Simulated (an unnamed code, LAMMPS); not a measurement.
## 47In2O3-53ZnO (mol %) with crystalline order left by the classical run (65 atoms): cost and accuracy of settings

Aim: see how far forces, energy, pressure and gap of 47In2O3-53ZnO (mol %) with crystalline order left by the classical run (65 atoms) move when the settings change, and what each change costs. A setting counts as converged where the r.m.s. difference of forces stays under 1 % of the r.m.s. force.

Program: the unnamed code. Level of theory: Kohn-Sham DFT, PBE, PAW (set soft_2), plane waves. Results are calculated unless marked as measured.

**1. The starting structure**

The cell holds 65 atoms: 18 In, 10 Zn and 37 O. Its edges and angles: a = 9.441 Å, b = 9.441 Å, c = 9.441 Å, α = 90.0°, β = 90.0°, γ = 90.0°. 65 atoms (18 Sc, 10 Zn, 37 O) placed at random at 4.13 g/cm³, melted at 5000 K for 10 ps at fixed volume with the Morse and Coulomb pair potential with partial charges (Pedone, Malavasi, Menziani, Cormack and Segre, J. Phys. Chem. B 110, 11780 (2006)). Quenched from 5000 K to 300 K at 300 K/ps and fixed volume, held 10 ps at zero pressure, then minimised at fixed cell. Then Sc was replaced by In and the cell scaled by 1.027 (the potential has no terms for the new elements, so the cell is a start for a DFT relaxation).

What the set-up can't give: The quench rate of 300 K/ps is orders of magnitude faster than experiment, which tends to freeze in extra defects. The network of bonds at the start is that of the classical potential that made the cell, and needn't be the one that DFT or experiment would give.

**2. Making the structure**

A classical potential makes the cell, at a small fraction of what the same run would cost in DFT.

This step: classical MD, Morse and Coulomb pair potential with partial charges (Pedone, Malavasi, Menziani, Cormack and Segre, J. Phys. Chem. B 110, 11780 (2006)) (LAMMPS 22 Jul 2025 - Update 4).

in.lmp reads:

```
# melt-quench of Sc18Zn10O37
units metal
atom_style charge
boundary p p p
region box block 0 9.3798 0 9.3798 0 9.3798
create_box 3 box
mass 1 44.9559   # Sc
mass 2 65.3800   # Zn
mass 3 15.9990   # O
create_atoms 1 random 18 57950 NULL overlap 1.5 maxtry 2000
create_atoms 2 random 10 57957 NULL overlap 1.5 maxtry 2000
create_atoms 3 random 37 57964 NULL overlap 1.5 maxtry 2000
pair_style hybrid/overlay pedone 5.5 coul/long 8.0
pair_coeff * * coul/long
pair_coeff 1 3 pedone 0.000333 3.144445 3.200000 2.6   # Sc-O
pair_coeff 2 3 pedone 0.001221 3.150679 2.851850 1   # Zn-O
pair_coeff 3 3 pedone 0.042395 1.379316 3.618701 22   # O-O
set type 1 charge 1.8
set type 2 charge 1.2
set type 3 charge -1.2
kspace_style pppm 1.0e-4
neigh_modify delay 0 every 1 check yes
thermo_style custom step time temp pe press density
thermo_modify norm yes
timestep 0.002
thermo 100
min_style cg
minimize 1e-4 1e-4 200 2000
reset_timestep 0
velocity all create 5000 57951 mom yes dist gaussian
fix lim all nve/limit 0.05
fix lan all langevin 5000 5000 0.2 57952 zero yes
thermo 500
run 1000 post no
# [... 10 lines left out ...]
thermo 1666
fix md all npt temp 300 300 0.2 iso 0 0 2
run 5000 post no
unfix md
thermo 100
min_style cg
minimize 0 1e-3 2000 20000
write_dump all custom glass.dump id type xs ys zs modify sort id
```

Started as:

```bash
> lmp -in in.lmp -log none -nocite
```

Numbers of over 12 decimals in the logs are rounded to 6 here.

The log of the run:

```text
LAMMPS (22 Jul 2025 - Update 4)
Created orthogonal box = (0 0 0) to (9.3798 9.3798 9.3798)
Created 18 atoms
Created 10 atoms
Created 37 atoms
PPPM initialization ...
  G vector (1/distance) = 0.37947438
  grid = 10 10 10
  estimated relative force accuracy = 5.4087089e-05
   Step          Time           Temp          PotEng         Press         Density
         0   0              0             -0.044496654    1081305.7      4.1349822
        77   0.154          0             -10.212038      7750.7254      4.1349822
Loop for 77 steps with 65 atoms
Minimization stats:
  Stopping criterion = energy tolerance
  Energy initial, next-to-last, final =
    -0.0444966536044079  -10.2112724341951  -10.2120380643452
  Force two-norm initial, final = 210.27689 1.7085458
  Iterations, force evaluations = 77 102
   Step          Time           Temp          PotEng         Press         Density
         0   0              5000          -10.212038      61287.596      4.1349822
       500   1              2235.1063     -9.9019193      85052.043      4.1349822
      1000   2              2313.0441     -9.8936022      55957.202      4.1349822
Loop for 1000 steps with 65 atoms
   Step          Time           Temp          PotEng         Press         Density
[... 2 lines left out ...]
      2499   4.998          5537.019      -9.5969078      122076.84      4.1349822
      3332   6.664          4991.2508     -9.601726       95888.634      4.1349822
      4165   8.33           5861.3389     -9.5655839      190729.73      4.1349822
      4998   9.996          4988.9376     -9.3896604      175582.53      4.1349822
      5831   11.662         5194.5586     -9.5619716      199537.29      4.1349822
[... 1 line left out ...]
Loop for 5000 steps with 65 atoms
   Step          Time           Temp          PotEng         Press         Density
[... 12 lines left out ...]
Loop for 7833 steps with 65 atoms
   Step          Time           Temp          PotEng         Press         Density
[... 3 lines left out ...]
     18326   36.652         305.21448     -10.31084       9366.6756      4.4212893
     18833   37.666         284.75293     -10.307573     -12645.533      4.3918376
Loop for 5000 steps with 65 atoms
   Step          Time           Temp          PotEng         Press         Density
     18833   37.666         284.75293     -10.307697     -12749.278      4.3918376
     18850   37.7           284.75293     -10.346627     -14240.94       4.3918376
Loop for 17 steps with 65 atoms
Minimization stats:
  Stopping criterion = linesearch alpha is zero
  Energy initial, next-to-last, final =
     -10.3076965125305  -10.3466274663794  -10.3466274663794
  Force two-norm initial, final = 8.4089467 0.59985778
  Iterations, force evaluations = 17 69
```

**3. Plane-wave single point**

This run is the reference for what follows, at a cutoff of 420 eV.

input.yaml reads:

```yaml
crystal:
  lattice:
    - [9.44147, 0.0, 0.0]
    - [0.0, 9.44147, 0.0]
    - [0.0, 0.0, 9.44147]
  atoms:
    - { symbol: In, position: [0.25731, 0.69514, 0.19767] }
    - { symbol: In, position: [0.43741, 0.20591, 0.42237] }
    - { symbol: In, position: [0.59758, 0.69237, 0.21599] }
    - { symbol: In, position: [0.92576, 0.02496, 0.22294] }
    - { symbol: In, position: [0.60454, 0.35834, 0.72228] }
    - { symbol: In, position: [0.37291, 0.86519, 0.49955] }
    - { symbol: In, position: [0.09379, 0.52257, 0.46431] }
    - { symbol: In, position: [0.07831, 0.57865, 0.89532] }
    - { symbol: In, position: [0.26137, 0.35265, 0.71365] }
    - { symbol: In, position: [0.78484, 0.21047, 0.47574] }
    - { symbol: In, position: [0.26102, 0.02676, 0.18445] }
    - { symbol: In, position: [0.73768, 0.65915, 0.57321] }
    - { symbol: In, position: [0.45706, 0.6622, 0.85992] }
    - { symbol: In, position: [0.96279, 0.86736, 0.59842] }
    - { symbol: In, position: [0.07283, 0.19724, 0.94682] }
    - { symbol: In, position: [0.22167, 0.88652, 0.82458] }
    - { symbol: In, position: [0.81927, 0.8311, 0.92831] }
    - { symbol: In, position: [0.58846, 0.00977, 0.72034] }
    - { symbol: Zn, position: [0.92553, 0.38843, 0.21131] }
    - { symbol: Zn, position: [0.76726, 0.18944, 0.9284] }
    - { symbol: Zn, position: [0.60872, 0.00537, 0.16828] }
    - { symbol: Zn, position: [0.42315, 0.53138, 0.47983] }
    - { symbol: Zn, position: [0.76192, 0.51111, 0.97568] }
    - { symbol: Zn, position: [0.58787, 0.36215, 0.17291] }
    - { symbol: Zn, position: [0.92838, 0.70189, 0.23535] }
    - { symbol: Zn, position: [0.12069, 0.11329, 0.52839] }
    - { symbol: Zn, position: [0.44172, 0.18292, 0.9563] }
    - { symbol: Zn, position: [0.25589, 0.37658, 0.16154] }
    - { symbol: O, position: [0.28016, 0.05568, 0.39984] }
    - { symbol: O, position: [0.26829, 0.67617, 0.42731] }
    - { symbol: O, position: [0.56562, 0.69072, 0.44431] }
    - { symbol: O, position: [0.42376, 0.53112, 0.19465] }
    - { symbol: O, position: [0.93988, 0.36141, 0.43004] }
    - { symbol: O, position: [0.09887, 0.86499, 0.20599] }
    - { symbol: O, position: [0.42654, 0.86131, 0.20333] }
    - { symbol: O, position: [0.22038, 0.3808, 0.94357] }
    - { symbol: O, position: [0.7414, 0.18168, 0.7034] }
    - { symbol: O, position: [0.26287, 0.70251, 0.96114] }
    - { symbol: O, position: [0.43488, 0.50796, 0.70628] }
    - { symbol: O, position: [0.90754, 0.34548, 0.98805] }
    - { symbol: O, position: [0.74139, 0.52996, 0.74821] }
    - { symbol: O, position: [0.0946, 0.18696, 0.17739] }
    - { symbol: O, position: [0.10636, 0.52473, 0.22933] }
    - { symbol: O, position: [0.76493, 0.85726, 0.21098] }
    - { symbol: O, position: [0.42493, 0.2095, 0.1886] }
    - { symbol: O, position: [0.92663, 0.69115, 0.46285] }
    - { symbol: O, position: [0.54831, 0.02583, 0.49898] }
    - { symbol: O, position: [0.01652, 0.79771, 0.80736] }
    - { symbol: O, position: [0.73926, 0.16864, 0.24747] }
    - { symbol: O, position: [0.93134, 0.03725, 0.45442] }
    - { symbol: O, position: [0.9104, 0.03463, 0.98802] }
    - { symbol: O, position: [0.62668, 0.70333, 0.98556] }
    - { symbol: O, position: [0.25946, 0.05281, 0.96405] }
    - { symbol: O, position: [0.60683, 0.03612, 0.9498] }
    - { symbol: O, position: [0.28349, 0.36044, 0.48052] }
    - { symbol: O, position: [0.10603, 0.19236, 0.72512] }
    - { symbol: O, position: [0.43686, 0.20259, 0.73535] }
    - { symbol: O, position: [0.1155, 0.52093, 0.68682] }
    - { symbol: O, position: [0.9188, 0.6541, 0.02527] }
    - { symbol: O, position: [0.43049, 0.8441, 0.7332] }
    - { symbol: O, position: [0.59982, 0.34558, 0.95436] }
    - { symbol: O, position: [0.59676, 0.34611, 0.49003] }
    - { symbol: O, position: [0.17781, 0.91489, 0.61081] }
    - { symbol: O, position: [0.75386, 0.85003, 0.69771] }
    - { symbol: O, position: [0.73662, 0.51085, 0.21061] }
kpoints:
  mp_grid: { grid: [2, 2, 2] }
hamiltonian:
  xc: pbe
scf:
  occupations: { method: gaussian, width: 0.05 }
output:
  forces: true
  stress: true
  populations: true
  dos:
    method: { smearing: { sigma: 0.08 } }
    de: 0.1
    projected: { site_lists: { In: [In], O: [O], Zn: [Zn] } }
  eigenvalues: true
  write_density: true
  write_potential: true
  volumetric_format: npy
```

Started as:

```bash
> dft run input.yaml --threads 4 --pin off --max-ram 8192MiB --backend cpu --events-out ev --progress --plain --runs-dir out
```

The log of the run:

```text
Engine: dft, x86_64-unknown-linux-gnu
Pseudopotentials: kind: paw
Pseudopotential: In, paw, valence charge 13, recommended cutoff 420 eV (normal), In.paw
Pseudopotential: Zn, paw, valence charge 12, recommended cutoff 420 eV (normal), Zn.paw
Pseudopotential: O, paw, valence charge 6, recommended cutoff 420 eV (normal), O.paw
Functional definition: PBE
  parameter kappa = 0.804
  parameter beta = 0.066725
  exchange = pbe_x(kappa = kappa, mu = beta*pi^2/3)
  correlation = pbe_c(beta = beta)
Crystal: 65 atoms, lattice volume = 841.625 Å³
Basis set: ecut = 420 eV, 16375 PW (Γ), exchange–correlation on 128×128×128 points (8 copies of the dense FFT grid, shifted against one another)
Bands: 353, of which v1, the nominal top of the filled ones, is band 288 counted from 1 (287 counted from 0)
Symmetry: 1 space group operations
Space group: P1 (ITA 1), of the structure as read, at distance tolerance 9.4e-5 Å
k-points: 8
Non-local potential: In, projectors of the file, l = 0: 2, l = 1: 2, l = 2: 2, l = 3: 2
Non-local potential: Zn, projectors of the file, l = 0: 2, l = 1: 2, l = 2: 3, l = 3: 1
Non-local potential: O, projectors of the file, l = 0: 2, l = 1: 2, l = 2: 1
PAW form: soft (Blöchl's): semilocal exchange-correlation on the pseudo side does not see the compensation charge
PAW one-centre angular grid: In, 590 points (default); XC on 64 Gauss nodes
PAW one-centre angular grid: Zn, 590 points (default); XC on 64 Gauss nodes
PAW one-centre angular grid: O, 110 points (default); XC on 64 Gauss nodes
Initial density: superposition of atomic densities (neutral atoms: chi_scale 0, normalization atom), corrected by the library's trained network
Initial wavefunctions: pseudopotential atomic-orbital guess
Functional: x = pbe(κ = 0.804, μ = 0.219515), c = pbe(β = 0.066725)
SCF iter   1: F=—  HF=-154941.851263 eV  |F-HF|=—  |Δ(HF+E_count)|=         —  Δρ=2.48e-3  dr2=7.48e-2  ethr=1.77e-3  ⟨swp⟩=5.9  Hψ=11398  notcnv=0  defer=80
preconditioner: auto → Resta (q_TF=auto, 2.561 Å⁻¹)  ε∞=5.3  [insulator: Δε(μ)=0.335 eV  Ē_g=14.753 eV  σ=0.050 eV  W_gap=1.00  n_scr=250 (ndim 8)  ℏωp=30.7 eV  f_vac=0.046  D(μ)=0.00/eV (n_scr^D=0)  ε∞_Penn≈5.3]
SCF iter   2: F=—  HF=-154941.849110 eV  |F-HF|=—  |Δ(HF+E_count)|=   2.15e-3  Δρ=1.34e-3  dr2=1.40e-2  ethr=1.30e-5  ⟨swp⟩=2.0  Hψ=5558  notcnv=0  defer=315
SCF iter   3: F=—  HF=-154941.848343 eV  |F-HF|=—  |Δ(HF+E_count)|=   7.67e-4  Δρ=5.66e-4  dr2=5.59e-3  ethr=2.44e-6  ⟨swp⟩=2.0  Hψ=4465  notcnv=0  defer=315
SCF iter   4: F=—  HF=-154941.847894 eV  |F-HF|=—  |Δ(HF+E_count)|=   4.49e-4  Δρ=1.89e-4  dr2=3.31e-4  ethr=9.70e-7  ⟨swp⟩=2.0  Hψ=3630  notcnv=0  defer=315
SCF iter   5: F=—  HF=-154941.847898 eV  |F-HF|=—  |Δ(HF+E_count)|=   3.36e-6  Δρ=1.17e-4  dr2=1.12e-4  ethr=5.75e-8  ⟨swp⟩=2.0  Hψ=4558  notcnv=0  defer=315
SCF iter   6: F=—  HF=-154941.847899 eV  |F-HF|=—  |Δ(HF+E_count)|=   1.45e-6  Δρ=3.54e-5  dr2=1.10e-5  ethr=1.95e-8  ⟨swp⟩=2.0  Hψ=4578  notcnv=0  defer=315
SCF iter   7: F=—  HF=-154941.848824 eV  |F-HF|=—  |Δ(HF+E_count)|=   9.25e-4  Δρ=2.03e-5  dr2=3.29e-6  ethr=1.91e-9  ⟨swp⟩=2.0  Hψ=4713  notcnv=0  defer=323
SCF iter   8: F=—  HF=-154941.848825 eV  |F-HF|=—  |Δ(HF+E_count)|=   8.06e-7  Δρ=8.59e-6  dr2=5.95e-7  ethr=5.71e-10  ⟨swp⟩=2.0  Hψ=4561  notcnv=0  defer=323
SCF iter   9: F=—  HF=-154941.848826 eV  |F-HF|=—  |Δ(HF+E_count)|=   3.39e-7  Δρ=4.51e-6  dr2=1.60e-7  ethr=1.03e-10  ⟨swp⟩=2.0  Hψ=4642  notcnv=0  defer=323
SCF iter  10: F=-154941.848826 eV  HF=-154941.848826 eV  |F-HF|=1.57e-9  |Δ(HF+E_count)|=   2.66e-8  Δρ=1.74e-6  dr2=2.47e-8  ethr=1.74e-11  ⟨swp⟩=15.4  Hψ=22055  notcnv=0
SCF 1 converged in 10 iterations: F = -154941.848826 eV  dr2 = 2.47e-8
  greatest PAW one-centre occupation: 0.993 electrons in one spin orbital (limit 2), on the Zn atom at site 19 (counted from 0), in its partial waves of l = 2
SCF converged after 10 iterations
Free energy (F): -154941.848826 eV
Harris-Foulkes:  -154941.848826 eV  (|F-HF|=1.57e-9)
Internal energy: -154941.848825 eV  (E = F + TS)
E sigma→0 (E₀):  -154941.848825 eV
Entropy (-TS):   -0.000000 eV (-0.000 meV/atom)
Fermi energy:    8.419408 eV
--- Per-component energies (eV) ---
  E_band       = 156.654884
  E_kinetic    = 12176.691160
  E_local      = -49025.527721  (includes V_loc(G=0)·N_el)
  E_nonlocal   = 14664.795188
  E_hartree    = 19537.675344
  E_xc         = -7929.561479
  E_vxc        = -5736.823655  (∫ρ·V_xc dr)
  E_paw        = -99072.482305  (= ΣΔE_a)
  E_vpaw       = -10997.925642  (= ΣTr[D̂ρ^β])
  E_aug_tail   = 0.085741  (compensation charges beyond the density's cutoff)
  E_ewald      = -45293.524753
  E_smearing   = -0.000000  (= −TS)
  E_closure    = -0.000000  (closes the sum)
  Σ components = -154941.848826   (vs F -154941.848826, Δ=0.00e0)
--- Forces (eV/Å), atoms counted from 1 ---
  atom   1  In     0.37576478     0.08831003     0.00578117
  atom   2  In     0.45862803     0.12363213     0.56890694
  atom   3  In    -0.23765748    -0.26050988     0.12787402
  atom   4  In     0.05914501     0.42858754    -0.34192497
  atom   5  In    -0.14454401     0.16511876    -0.17183642
  atom   6  In     0.49644265    -0.06808406    -0.43813025
  atom   7  In    -0.08205357    -0.55640056     0.67286028
  atom   8  In     0.08202816    -0.72091166    -0.51720820
  atom   9  In    -0.00752315    -0.38046091     0.18780997
  atom  10  In    -0.30244422     0.37040349     0.10767009
  atom  11  In    -0.07489360    -0.07732237    -0.09174296
  atom  12  In    -0.91284642    -1.10304609     0.39040818
  atom  13  In     0.57709153    -0.76351073    -0.12576274
  atom  14  In     0.34764253     0.09251929     0.21159422
[...]
atom  64  O      0.14654258     0.09483578     0.27523562
  atom  65  O      0.17170383    -0.34978344    -0.31034453
  max |Σ_I F_I| component: 2.27e-5 eV/Å
--- Stress (GPa, compression-positive) ---
        3.173083       0.281189       0.299427
        0.281189       1.939866      -0.453074
        0.299427      -0.453074       0.083299
  P = ⅓ Tr σ = 1.7321 GPa (17.321 kbar)
--- Band table (eV; the first three rows and the last of 8) ---
  k-point 0: bands = ["-10.0199", "-9.8533", "-9.8366", "-9.7072", [... 337 levels ...], "17.1537", "17.2024", "17.2834", "17.3936", "17.5296", "17.5509", "17.6067", "17.6559", "17.8029", "17.8498", "17.9316", "17.9614"]
[...]
--- Löwdin populations: 65 sites ---
  site symbol       q [e]
     0     In     11.9318
     1     In     11.9772
     2     In     11.9823
[...]
64      O      7.0368
  spilling = 0.004860 (of n_electrons = 576.000000)
```

Wall time 65 s (4 threads of Intel Xeon Platinum 8375C at 2.90GHz (Ice Lake), shared host); peak memory 6 GiB; 4.2 min of CPU time.

Numbers from this run:

* free energy: -154941.8488 eV
* free energy per atom: -2383.7208 eV/atom
* SCF cycles: 10
* pressure: 1.732 GPa
* r.m.s. force component: 0.3519 eV/Å
* longest force: 1.484 eV/Å
* Fermi energy: 8.419 eV
* gap (highest filled to lowest empty level): 0.3175 eV
* spilling of the projection: 0.00486

The r.m.s. force component of 0.35 eV/Å and the pressure of 1.7 GPa set the scale for the differences below.

**4. K-mesh 3×3×3**

A denser mesh tests the sampling of the Brillouin zone.

input.yaml, the sections that differ from step 3:

```yaml
kpoints:
  mp_grid: { grid: [3, 3, 3] }
output:
  forces: true
  stress: true
  populations: intrinsic
  dos:
    method: { smearing: { sigma: 0.08 } }
    de: 0.1
    projected: { site_lists: { In: [In], O: [O], Zn: [Zn] } }
  eigenvalues: true
# crystal, hamiltonian, scf: as in step 3
```

The log of the run:

```text
[...]
Crystal: 65 atoms, lattice volume = 841.625 Å³
Basis set: ecut = 420 eV, 16375 PW (Γ), exchange–correlation on 128×128×128 points (8 copies of the dense FFT grid, shifted against one another)
Bands: 353, of which v1, the nominal top of the filled ones, is band 288 counted from 1 (287 counted from 0)
Symmetry: 1 space group operations
[...]
k-points: 14 of 27 (time reversal used)
[...]
SCF iter   1: F=—  HF=-154941.872670 eV  |F-HF|=—  |Δ(HF+E_count)|=         —  Δρ=2.49e-3  dr2=7.48e-2  ethr=1.77e-3  ⟨swp⟩=6.0  Hψ=19529  notcnv=0  defer=84
[...]
SCF iter   9: F=—  HF=-154941.873885 eV  |F-HF|=—  |Δ(HF+E_count)|=   3.32e-7  Δρ=4.61e-6  dr2=1.69e-7  ethr=1.09e-10  ⟨swp⟩=2.0  Hψ=8132  notcnv=0  defer=586
SCF iter  10: F=-154941.873885 eV  HF=-154941.873885 eV  |F-HF|=3.78e-9  |Δ(HF+E_count)|=   3.46e-8  Δρ=1.69e-6  dr2=2.40e-8  ethr=1.74e-11  ⟨swp⟩=11.0  Hψ=23195  notcnv=0
SCF 1 converged in 10 iterations: F = -154941.873885 eV  dr2 = 2.40e-8
[...]
SCF converged after 10 iterations
Free energy (F): -154941.873885 eV
[...]
Internal energy: -154941.873885 eV  (E = F + TS)
E sigma→0 (E₀):  -154941.873885 eV
Entropy (-TS):   -0.000000 eV (-0.000 meV/atom)
Fermi energy:    8.420774 eV
[...]
Σ components = -154941.873885   (vs F -154941.873885, Δ=0.00e0)
--- Forces (eV/Å), atoms counted from 1 ---
  atom   1  In     0.37491103     0.08865921     0.00442751
  atom   2  In     0.45891332     0.12308583     0.56768849
  atom   3  In    -0.23709152    -0.25802183     0.12917798
  atom   4  In     0.05812304     0.42834995    -0.34016805
[...]
atom  65  O      0.17336911    -0.34917006    -0.30888121
  max |Σ_I F_I| component: 2.34e-5 eV/Å
--- Stress (GPa, compression-positive) ---
        3.180574       0.285663       0.297731
        0.285663       1.947134      -0.451454
        0.297731      -0.451454       0.112396
  P = ⅓ Tr σ = 1.7467 GPa (17.467 kbar)
--- Band table (eV; the first three rows and the last of 14) ---
[...]
--- intrinsic populations: 65 sites ---
  site symbol       q [e]
     0     In     11.9488
     1     In     11.9945
     2     In     11.9984
[...]
64      O      7.1481
  spilling = 0.000000 (of n_electrons = 576.000000)
```

The job ended after 3.5 min (4 threads; peak memory 6.5 GiB).

Forces differ from the reference by 1.2 meV/Å r.m.s., 0.33 % of their size, within a tolerance of 1 %; the energy by -0.39 meV/atom. It took 3.5 min and 10 cycles; the reference's time can't be set against it, since the two runs asked for unlike analyses.

(Part 1 of 3 ends here.)

[Logs are printed without paths, hosts, clocks, repeated set-up lines and the standing remarks that a program may print on its own settings, such as how far it seeks lower states.]

[Hosts, paths, dates, database ids (printed as entryN), source tags and the programs' standing remarks are cut or masked in the printed files.]
